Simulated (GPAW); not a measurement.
# O K edge and coordination

What changes at the O K edge between sites of different coordination?

Each spectrum comes from a core-hole supercell calculation (GPAW, LDA, excited-electron core hole (neutral cell), supercells with 5.8 to 7.0 Å between holes, Gaussian full width 0.9 eV up to 4 eV, rising linearly to 3.5 eV at 25 eV). Logs are left out.

## 1. The absorbers

| crystal | absorber's surroundings | own zero (eV) | rising edge (eV) | first and strongest maxima up to 24 eV above its own zero, eV (height) |
| --- | --- | --- | --- | --- |
| Sr2MoO4 (I4/mmm) | 1 Mo at 2.12 Å (terminal, site symmetry 4mm) | 525.3 | 526.6 | 2.3 eV (3.23), 4.5 eV (1.71), 11.4 eV (1.04) and 17.6 eV (1.09) |
| SrMoO3 (Pm-3m) | 2 Mo at 2.04 Å (linear, site symmetry 4/mmm) | 525.9 | 525.9 | 0.4 eV (0.94), 3.6 eV (2.55), 10.3 eV (1.44) and 16.8 eV (1.03) |

The rising edge is the photon energy at which the scaled intensity first reaches 0.6 (total-energy differences, less 8.8 eV, the free-atom term for the hole's spin); it carries a common error. In the free atom LDA prices this hole about 4 eV below PBE, which is itself good to a few eV.

## 2. The spectra

Energy from 525.3 eV, the lowest zero; each curve has a mean of 1 over its first 20 eV:

| E (eV) | Sr2MoO4 | SrMoO3 |
| --- | --- | --- |
| -2.00 | 0.00 | 0.00 |
| -1.25 | 0.00 | 0.00 |
| -0.50 | 0.02 | 0.00 |
| 0.25 | 0.17 | 0.28 |
| 1.00 | 0.35 | 0.93 |
| 1.75 | 2.02 | 0.51 |
| 2.50 | 3.11 | 0.64 |
| 3.25 | 1.42 | 1.47 |
| 4.00 | 1.40 | 2.48 |
| 4.75 | 1.67 | 2.33 |
| 5.50 | 1.45 | 1.82 |
| 6.25 | 0.96 | 0.98 |
| 7.00 | 0.78 | 0.48 |
| 7.75 | 0.77 | 0.56 |
| 8.50 | 0.64 | 0.86 |
| 9.25 | 0.60 | 1.04 |
| 10.00 | 0.70 | 1.25 |
| 10.75 | 0.94 | 1.43 |
| 11.50 | 1.04 | 1.32 |
| 12.25 | 0.89 | 0.96 |
| 13.00 | 0.70 | 0.62 |
| 13.75 | 0.57 | 0.43 |
| 14.50 | 0.52 | 0.41 |
| 15.25 | 0.57 | 0.56 |
| 16.00 | 0.76 | 0.79 |
| 16.75 | 0.98 | 0.97 |
| 17.50 | 1.09 | 1.02 |
| 18.25 | 1.03 | 0.95 |
| 19.00 | 0.88 | 0.80 |
| 19.75 | 0.75 | 0.65 |
| 20.50 | 0.70 | 0.53 |
| 21.25 | 0.67 | 0.45 |
| 22.00 | 0.65 | 0.42 |
| 22.75 | 0.63 | 0.42 |
| 23.50 | 0.60 | 0.46 |
| 24.25 | 0.60 | 0.54 |
| 25.00 | 0.64 | 0.63 |
| 25.75 | 0.73 | 0.74 |
| 26.50 | 0.84 | 0.84 |
| 27.25 | 0.96 | 0.95 |
| 28.00 | 1.06 | 1.05 |
| 28.75 | 1.12 | 1.15 |
| 29.50 | 1.13 | 1.22 |
| 30.25 | 1.07 | 1.26 |
| 31.00 | 0.98 | 1.26 |

## 3. Reading

After the best relative shift (up to 4 eV allowed) the shapes differ by 46 % r.m.s. (of the curve's own r.m.s. level). Between 0 and 20 eV on the axis shown, they part most near 2.2 eV, where Sr2MoO4 (I4/mmm) is higher by 2.7. The rising edges span 0.7 eV, lowest for SrMoO3 (Pm-3m). A K edge sees empty p states; the first features are O p mixed into the empty d states of the Mo neighbours, and the broad ones above probably into the cations' higher empty bands.

 Lifetime broadening is put in by hand, and intensities beyond about 20 eV depend on it. Meshes are coarse enough for small ripples in Sr2MoO4 (I4/mmm). No gap over 0.35 eV is found on the unit cell's mesh (right for a metal, a fault of the functional for a small-gap or correlated insulator) in Sr2MoO4 (I4/mmm) and SrMoO3 (Pm-3m). Some cells keep the holes under 6.5 Å apart, so shapes are probably not fully converged. Sr2MoO4 (I4/mmm) has several inequivalent sites of the absorber; only the listed one is shown, while a measurement adds them all. The structures are entries of the Materials Project (computed), used as given.

Wall times in the study that this comes from, which may hold more runs than are used here (GPAW, LDA, cutoff 500 eV), all on 4 MPI ranks of Arm Neoverse V2, shared host:

| run | formula | atoms | k-mesh | spectrum's k-mesh | empty bands | core hole | wall time |
| --- | --- | --- | --- | --- | --- | --- | --- |
| SCF | SrMoO3 | 5 | 6×6×6 | – | – | – | 12 s |
| SCF | SrMoO3 | 10 | 6×6×6 | – | – | – | 49 s |
| core-level spectrum | SrMoO3 | 10 | 6×6×6 | 8×8×8 | 94 | XCH | 3.4 min |
| SCF | Sr2MoO4 | 7 | 9×9×9 | – | – | – | 83 s |
| SCF | Sr2MoO4 | 28 | 3×2×2 | – | – | – | 1.7 min |
| core-level spectrum | Sr2MoO4 | 28 | 3×2×2 | 3×3×3 | 256 | XCH | 9.7 min |

[Hosts, paths, dates, database ids (printed as entryN), source tags and the programs' standing remarks are cut or masked in the printed files.]
